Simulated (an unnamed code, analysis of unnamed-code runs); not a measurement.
**The vacancy V_H (site 1) in BeH2 (Ibam) at charge +1**

One charge state (+1) of a vacancy in BeH2 (Ibam), run in a cell of 216 host atoms with 1 H taken out.

Main program and level: unnamed code; plane-wave PAW DFT, PBEsol; relaxation and single points of a defect supercell at fixed charge in a uniform background.

### 1. The starting structure

The cell holds 215 atoms: 72 Be and 143 H. Cell: a = 11.980 Å, b = 12.225 Å, c = 12.225 Å, α = 76.1°, β = 70.9°, γ = 70.9°. It derives from BeH2 (space group Ibam). Nearest the centre at fractional (0.610, 0.532, 0.378): Be75 at 1.43 Å, Be109 at 1.44 Å, H116 at 2.13 Å, H100 at 2.32 Å, H156 at 2.33 Å, H84 at 2.38 Å, H125 at 2.41 Å, H123 at 2.48 Å. The cell carries charge +1.

Screening for the image-charge correction: ε∞ = (3.63, 3.74, 3.59), ε0 = (4.37, 5.16, 5.26), from a response run on this crystal (DFPT, PBEsol) at that run's own cell.

The cell's shortest repeat is 12.0 Å.

### 2. Relaxation, PBEsol

Each atom starts 0.03 Å or so off its site in a random direction. Forces are taken at the zone centre alone. The cell holds 1 electron fewer than the neutral one, with a uniform background that keeps it neutral on the whole.

Input file qp1.relax_smeared/input.yaml:

```yaml
crystal:
  lattice:
    - [3.99332615, 0.0, 0.0]
    - [1.99666308, -4.37867977, 3.76888608]
    - [1.99666308, -4.37867977, -3.76888608]
  atoms:
    - { symbol: Be, position: [0.5, 0.25, 0.75] }
    - { symbol: Be, position: [0.5, 0.75, 0.25] }
    - { symbol: Be, position: [0.78681877, 0.8319065, 0.8319065] }
    - { symbol: Be, position: [0.54936823, 0.3319065, 0.3319065] }
    - { symbol: Be, position: [0.45063177, 0.6680935, 0.6680935] }
    - { symbol: Be, position: [0.21318123, 0.1680935, 0.1680935] }
    - { symbol: H, position: [0.65108562, 0.74354603, 0.43555533] }
    - { symbol: H, position: [0.65108562, 0.43555533, 0.74354603] }
    - { symbol: H, position: [0.16981302, 0.93555533, 0.24354603] }
    - { symbol: H, position: [0.83018698, 0.75645397, 0.06444467] }
    - { symbol: H, position: [0.92138069, 0.31972914, 0.31972914] }
    - { symbol: H, position: [0.43916103, 0.81972914, 0.81972914] }
    - { symbol: H, position: [0.07861931, 0.68027086, 0.68027086] }
    - { symbol: H, position: [0.56083897, 0.18027086, 0.18027086] }
    - { symbol: H, position: [0.16981302, 0.24354603, 0.93555533] }
    - { symbol: H, position: [0.83018698, 0.06444467, 0.75645397] }
    - { symbol: H, position: [0.34891438, 0.56444467, 0.25645397] }
    - { symbol: H, position: [0.34891438, 0.25645397, 0.56444467] }
  supercell: [3, 2, 2]
  defects: [{ vacancy: 123 }]
total_charge: 1
basis:
  ecutwfc: 420
  xc_grid: 2
hamiltonian:
  xc: pbesol
kpoints:
  mp_grid: { grid: [1, 1, 1] }
scf:
  occupations: { method: fermi_dirac, width: 0.01 }
  max_iter: 100
output:
  forces: true
  charged_corrections: { epsilon: [3.63, 3.74, 3.59], static_epsilon: [4.37, 5.16, 5.26] }
relax:
  f_tol: 0.01
  max_steps: 80
  random_displacement: { amplitude: 0.03, seed: 7 }
checkpoint:
  write: "../qp1.relax_smeared.run"
  compress: false
  write_wavefunctions: true
  write_every: 100000
```

Run with:

```bash
$ dft run input.yaml --threads 4 --pin off --max-ram 7536MiB --backend cpu --events-out ev --progress --plain --runs-dir out
```

Numbers of over 12 decimals in the logs are rounded to 6 here.

What it wrote:

```text
[... repeated set-up lines and file paths are left out, and long positions are rounded to six places ...]
Engine: dft, x86_64-unknown-linux-gnu
Pseudopotentials: kind: paw
Pseudopotential: Be, paw, valence charge 2, recommended cutoff 420 eV (normal), Be.paw
Pseudopotential: H, paw, valence charge 1, recommended cutoff 420 eV (normal), H.paw
Functional definition: PBEsol
  exchange = pbesol_x
  correlation = pbesol_c
Crystal: 215 atoms, lattice volume = 1581.620 Å³
Basis set: ecut = 420 eV, 30935 PW (Γ), exchange–correlation on 162×180×180 points (8 copies of the dense FFT grid, shifted against one another)
Bands: 358, of which v1, the nominal top of the filled ones, is band 143 counted from 1 (142 counted from 0)
Symmetry: 1 space group operations
k-points: 1
Non-local potential: Be, projectors of the file, l = 0: 2, l = 1: 2, l = 2: 1
Non-local potential: H, projectors of the file, l = 0: 2, l = 1: 1
PAW form: soft (Blöchl's): semilocal exchange-correlation on the pseudo side does not see the compensation charge
PAW frozen core: Be, regenerated for the run's functional, and the local potential with it (the file was generated under x = pbe(κ = 0.804, μ = 0.219515), c = pbe(β = 0.066725))
PAW one-centre angular grid: Be, 110 points (default); XC on 64 Gauss nodes
PAW one-centre angular grid: H, 110 points (default); XC on 64 Gauss nodes
Initial density: superposition of atomic densities (neutral atoms scaled as one to the charged cell's electrons: chi_scale 0, normalization atom), corrected by the library's trained network
Initial wavefunctions: pseudopotential atomic-orbital guess
Functional: x = pbesol(κ = 0.804, μ = 0.123457), c = pbesol(β = 0.046)
SCF iter   1: F=—  HF=-8748.520162 eV  |F-HF|=—  |Δ(HF+E_count)|=         —  Δρ=9.10e-3  dr2=1.84e0  ethr=1.77e-3  ⟨swp⟩=7.0  Hψ=1912  notcnv=0  defer=123
preconditioner: auto → Resta (q_TF=auto, 2.052 Å⁻¹)  ε∞=2.8  [insulator: Δε(μ)=2.089 eV  Ē_g=11.924 eV  σ=0.010 eV  W_gap=1.00  n_scr=228 (ndim 8)  ℏωp=15.8 eV  f_vac=0.000  D(μ)=0.00/eV (n_scr^D=0)  ε∞_Penn≈2.8]
SCF iter   2: F=—  HF=-8748.108656 eV  |F-HF|=—  |Δ(HF+E_count)|=   4.12e-1  Δρ=4.56e-3  dr2=3.65e-1  ethr=6.43e-4  ⟨swp⟩=2.0  Hψ=416  notcnv=0  defer=193
SCF iter   3: F=—  HF=-8748.037774 eV  |F-HF|=—  |Δ(HF+E_count)|=   7.09e-2  Δρ=6.83e-4  dr2=1.02e-2  ethr=1.28e-4  ⟨swp⟩=2.0  Hψ=238  notcnv=0  defer=211
SCF iter   4: F=—  HF=-8748.041865 eV  |F-HF|=—  |Δ(HF+E_count)|=   4.09e-3  Δρ=1.57e-4  dr2=4.43e-4  ethr=3.56e-6  ⟨swp⟩=4.0  Hψ=296  notcnv=0  defer=211
SCF iter   5: F=—  HF=-8748.042569 eV  |F-HF|=—  |Δ(HF+E_count)|=   7.04e-4  Δρ=2.61e-5  dr2=2.27e-5  ethr=1.55e-7  ⟨swp⟩=2.0  Hψ=502  notcnv=0  defer=211
SCF iter   6: F=-8748.042582 eV  HF=-8748.042582 eV  |F-HF|=4.51e-7  |Δ(HF+E_count)|=   1.29e-5  Δρ=6.82e-6  dr2=9.60e-7  ethr=8.74e-10  ⟨swp⟩=4.0  Hψ=749  notcnv=0
SCF 1 converged in 6 iterations: F = -8748.042582 eV  dr2 = 9.60e-7
  greatest PAW one-centre occupation: 0.379 electrons in one spin orbital (limit 2), on the Be atom at site 144 (counted from 0), in its partial waves of l = 0
relax step   1: F+E_penalty+E_count = -8748.04258244 eV  Δ(F+E_penalty+E_count) = +0.000e0 eV  max|allowed force component| = 2.143e0 eV/Å  Δτ_max = 0.0000 Å  (6 SCF iters, dr2 threshold 2.50e-6 eV, accepted)
[... the SCF cycles and remarks between the steps are left out from here to the last step ...]
relax step   2: F+E_penalty+E_count = -8749.50216441 eV  Δ(F+E_penalty+E_count) = -1.460e0 eV  max|allowed force component| = 1.221e0 eV/Å  Δτ_max = 0.1934 Å  (5 SCF iters, dr2 threshold 1.00e-4 eV, accepted)
relax step   3: F+E_penalty+E_count = -8750.24016273 eV  Δ(F+E_penalty+E_count) = -7.380e-1 eV  max|allowed force component| = 6.039e-1 eV/Å  Δτ_max = 0.1949 Å  (6 SCF iters, dr2 threshold 9.32e-5 eV, accepted)
relax step   4: F+E_penalty+E_count = -8750.52303274 eV  Δ(F+E_penalty+E_count) = -2.829e-1 eV  max|allowed force component| = 4.521e-1 eV/Å  Δτ_max = 0.2000 Å  (6 SCF iters, dr2 threshold 8.92e-5 eV, accepted)
relax step   5: F+E_penalty+E_count = -8750.71549226 eV  Δ(F+E_penalty+E_count) = -1.925e-1 eV  max|allowed force component| = 2.510e-1 eV/Å  Δτ_max = 0.1948 Å  (6 SCF iters, dr2 threshold 5.00e-5 eV, accepted)
relax step   6: F+E_penalty+E_count = -8750.78789239 eV  Δ(F+E_penalty+E_count) = -7.240e-2 eV  max|allowed force component| = 1.141e-1 eV/Å  Δτ_max = 0.2000 Å  (6 SCF iters, dr2 threshold 1.94e-5 eV, accepted)
relax step   7: F+E_penalty+E_count = -8750.81306104 eV  Δ(F+E_penalty+E_count) = -2.517e-2 eV  max|allowed force component| = 6.965e-2 eV/Å  Δτ_max = 0.0913 Å  (5 SCF iters, dr2 threshold 2.69e-6 eV, accepted)
relax step   8: F+E_penalty+E_count = -8750.82364418 eV  Δ(F+E_penalty+E_count) = -1.058e-2 eV  max|allowed force component| = 6.355e-2 eV/Å  Δτ_max = 0.1027 Å  (5 SCF iters, dr2 threshold 1.00e-6 eV, accepted)
relax step   9: F+E_penalty+E_count = -8750.82649580 eV  Δ(F+E_penalty+E_count) = -2.852e-3 eV  max|allowed force component| = 4.535e-2 eV/Å  Δτ_max = 0.0263 Å  (5 SCF iters, dr2 threshold 1.51e-6 eV, accepted)
relax step  10: F+E_penalty+E_count = -8750.82752358 eV  Δ(F+E_penalty+E_count) = -1.028e-3 eV  max|allowed force component| = 1.434e-2 eV/Å  Δτ_max = 0.0194 Å  (5 SCF iters, dr2 threshold 1.05e-6 eV, accepted)
relax step  11: F+E_penalty+E_count = -8750.82761923 eV  Δ(F+E_penalty+E_count) = -9.565e-5 eV  max|allowed force component| = 1.204e-2 eV/Å  Δτ_max = 0.0112 Å  (5 SCF iters, accepted)
SCF iter   1: F=—  HF=-8750.827609 eV  |F-HF|=—  |Δ(HF+E_count)|=         —  Δρ=1.64e-4  dr2=2.84e-4  ethr=1.07e-6  ⟨swp⟩=5.0  Hψ=995  notcnv=0  defer=14
SCF iter   2: F=—  HF=-8750.827570 eV  |F-HF|=—  |Δ(HF+E_count)|=   3.85e-5  Δρ=8.30e-5  dr2=6.91e-5  ethr=9.94e-8  ⟨swp⟩=1.0  Hψ=412  notcnv=0  defer=14
SCF iter   3: F=—  HF=-8750.827758 eV  |F-HF|=—  |Δ(HF+E_count)|=   1.88e-4  Δρ=4.87e-6  dr2=3.58e-7  ethr=2.41e-8  ⟨swp⟩=2.0  Hψ=220  notcnv=0  defer=14
SCF iter   4: F=-8750.827758 eV  HF=-8750.827758 eV  |F-HF|=1.10e-8  |Δ(HF+E_count)|=   1.65e-7  Δρ=1.16e-6  dr2=2.90e-8  ethr=3.50e-11  ⟨swp⟩=4.0  Hψ=684  notcnv=0
SCF 12 converged in 4 iterations: F = -8750.827758 eV  dr2 = 2.90e-8
relax step  12: F+E_penalty+E_count = -8750.82775789 eV  Δ(F+E_penalty+E_count) = -1.387e-4 eV  max|allowed force component| = 1.334e-3 eV/Å  Δτ_max = 0.0043 Å  (4 SCF iters, accepted)
NSCF: frozen V_eff on 1 k-points
the band table was solved once a step of the walk had ended and its energy, with any forces and stress, was formed, with the checks that follow a solve (1560 applications of the Hamiltonian). They found nothing against the state; [...]
SCF converged after 4 iterations
Free energy (F): -8750.827758 eV
Harris-Foulkes:  -8750.827758 eV  (|F-HF|=1.10e-8)
Internal energy: -8750.827758 eV  (E = F + TS)
E sigma→0 (E₀):  -8750.827758 eV
Fermi energy:    1.335982 eV
--- Per-component energies (eV) ---
  E_band       = -1001.061929
  E_kinetic    = 3383.577751
  E_local      = -3085.246899  (includes V_loc(G=0)·N_el)
  E_nonlocal   = 552.140292
  E_hartree    = 712.088377
  E_xc         = -2630.272270
  E_vxc        = -3083.451193  (∫ρ·V_xc dr)
  E_paw        = -4194.333727  (= ΣΔE_a)
  E_vpaw       = -192.073071  (= ΣTr[D̂ρ^β])
  E_aug_tail   = -0.185214  (compensation charges beyond the density's cutoff)
  E_ewald      = -3489.282324
  E_core_change = 0.686256  (= ΣΔE_core)
  E_smearing   = -0.000000  (= −TS)
  E_closure    = 0.000000  (closes the sum)
  E_deformation_potential = 9.069671  (in the stress; not in F)
  Σ components = -8750.827758   (vs F -8750.827758, Δ=0.00e0)
--- Forces (eV/Å), atoms counted from 1 ---
  atom   1  Be    -0.00014503     0.00005839    -0.00036778
  atom   2  Be     0.00003579    -0.00010316    -0.00003031
  [... 72 atoms left out ...]
  atom  75  Be     0.00000263     0.00056214     0.00032664
  [... 8 atoms left out ...]
  atom  84  H     -0.00007272    -0.00032312    -0.00003026
  [... 15 atoms left out ...]
  atom 100  H     -0.00026160    -0.00046382    -0.00028832
  [... 8 atoms left out ...]
  atom 109  Be     0.00046222    -0.00013226     0.00052675
  [... 6 atoms left out ...]
  atom 116  H     -0.00016297     0.00018484    -0.00031263
  [... 6 atoms left out ...]
  atom 123  H     -0.00004688    -0.00062961    -0.00072408
  [... 1 atom left out ...]
  atom 125  H     -0.00011957     0.00037597     0.00008335
  [... 29 atoms left out ...]
  atom 155  H      0.00021572    -0.00038135     0.00008172
  atom 156  H      0.00007015    -0.00002358    -0.00015607
  [... 40 atoms left out ...]
  atom 197  H     -0.00000307    -0.00033060    -0.00021518
  [... 18 atoms left out ...]
  max |Σ_I F_I| component: 1.47e-4 eV/Å
--- Charged-cell corrections in eV (Makov–Payne, q = +1.000 e, ε = [4.370, 5.160, 5.260]) ---
  F (periodic)     = -8750.827758  (uncorrected; the corrections below are reported, never added to it)
  E_corr1          = +0.361034  (monopole, q²α_M/2ε̄L, of the cell on which ε is isotropic)
  F Makov-Payne    = -8750.466724  (F + E_corr1; no measured alignment; for a localised charge, not one spread in a band: unchecked)
  no potential alignment in this run, which stands beside a crystal: run the host's input off dft write-host-input, and read the two finished runs by dft place-levels (neither reads a slab, a wire or a sheet, whose cell leaves a vacuum)
--- Band table (eV) ---
  k-point 0: bands = ["-8.1817", "-7.5336", "-7.4079", "-7.2720", [... 350 left out ...] "12.5202", "12.5344", "12.5889", "12.6624"]
--- Relaxed structure (12 steps of the walk, 12 accepted, 0 SCFs on fresh bases) ---
  F+E_penalty+E_count = -8750.82775789 eV   max|allowed force component| = 1.334e-3 eV/Å
  atoms:
    - { symbol: Be, position: [0.170319, 0.122247, 0.373414] }
    - { symbol: Be, position: [0.167329, 0.373633, 0.125285] }
    [... 72 atoms left out ...]
    - { symbol: Be, position: [0.596034, 0.341481, 0.422992] }
    [... 8 atoms left out ...]
    - { symbol: H, position: [0.489041, 0.423140, 0.391375] }
    [... 15 atoms left out ...]
    - { symbol: H, position: [0.610654, 0.358966, 0.527534] }
    [... 8 atoms left out ...]
    - { symbol: Be, position: [0.440822, 0.691929, 0.373141] }
    [... 6 atoms left out ...]
    - { symbol: H, position: [0.547749, 0.722066, 0.372668] }
    [... 6 atoms left out ...]
    - { symbol: H, position: [0.374658, 0.633282, 0.474240] }
    [... 1 atom left out ...]
    - { symbol: H, position: [0.451415, 0.630750, 0.283578] }
    [... 29 atoms left out ...]
    - { symbol: H, position: [0.812364, 0.408749, 0.407781] }
    - { symbol: H, position: [0.698991, 0.345296, 0.325586] }
    [... 40 atoms left out ...]
    - { symbol: H, position: [0.779911, 0.630205, 0.281986] }
    [... 18 atoms left out ...]
```

The job ended after 96 s (4 threads of Intel Xeon Platinum 8488C (Sapphire Rapids), shared host; peak memory 2.1 GiB).

Step by step:

| step | energy less that of the first step (eV) | largest force component (eV/Å) |
| --- | --- | --- |
| 1 | 0.0000 | 2.1431 |
| 2 | -1.4596 | 1.2210 |
| 3 | -2.1976 | 0.6039 |
| 4 | -2.4805 | 0.4521 |
| 5 | -2.6729 | 0.2510 |
| 6 | -2.7453 | 0.1141 |
| 7 | -2.7705 | 0.0696 |
| 8 | -2.7811 | 0.0636 |
| 9 | -2.7839 | 0.0454 |
| 10 | -2.7849 | 0.0143 |
| 11 | -2.7850 | 0.0120 |
| 12 | -2.7852 | 0.0013 |

The atoms that moved most (Å, from the sites as typed, ahead of the random displacement):

| atom | dx | dy | dz | length |
| --- | --- | --- | --- | --- |
| Be109 | -0.450 | -0.571 | 0.518 | 0.893 |
| Be75 | -0.265 | 0.589 | -0.615 | 0.892 |
| H80 | 0.117 | -0.285 | 0.036 | 0.310 |
| H84 | 0.090 | 0.045 | 0.239 | 0.259 |
| H100 | -0.090 | 0.209 | -0.110 | 0.252 |
| Be113 | 0.214 | -0.055 | 0.105 | 0.244 |
| H90 | 0.122 | -0.176 | 0.100 | 0.236 |
| H121 | 0.129 | 0.033 | -0.158 | 0.206 |

The largest force component ends at 0.0013 eV/Å, within the tolerance of 0.01 eV/Å. The energy fell by 2.79 eV, counted from the randomly displaced start.

The atoms nearest to the centre after the run:

| atom | distance (Å) |
| --- | --- |
| H116 | 2.185 |
| H84 | 2.217 |
| Be75 | 2.313 |
| Be109 | 2.316 |
| H156 | 2.332 |
| H125 | 2.382 |
| H100 | 2.442 |
| H155 | 2.491 |
| H197 | 2.512 |

(Part 1 of 2 ends here.)

[Logs are printed without paths, hosts, clocks, repeated set-up lines and the standing remarks that a program may print on its own settings, such as how far it seeks lower states.]

[Hosts, paths, dates, database ids (printed as entryN), source tags and the programs' standing remarks are cut or masked in the printed files.]

[A defect's name tells the site on which it was built; relaxed atoms can leave that site.]

[For some hosts the program warned that the k-mesh of the response run may be too coarse for force constants and the static dielectric constant; such warnings are not shown here.]
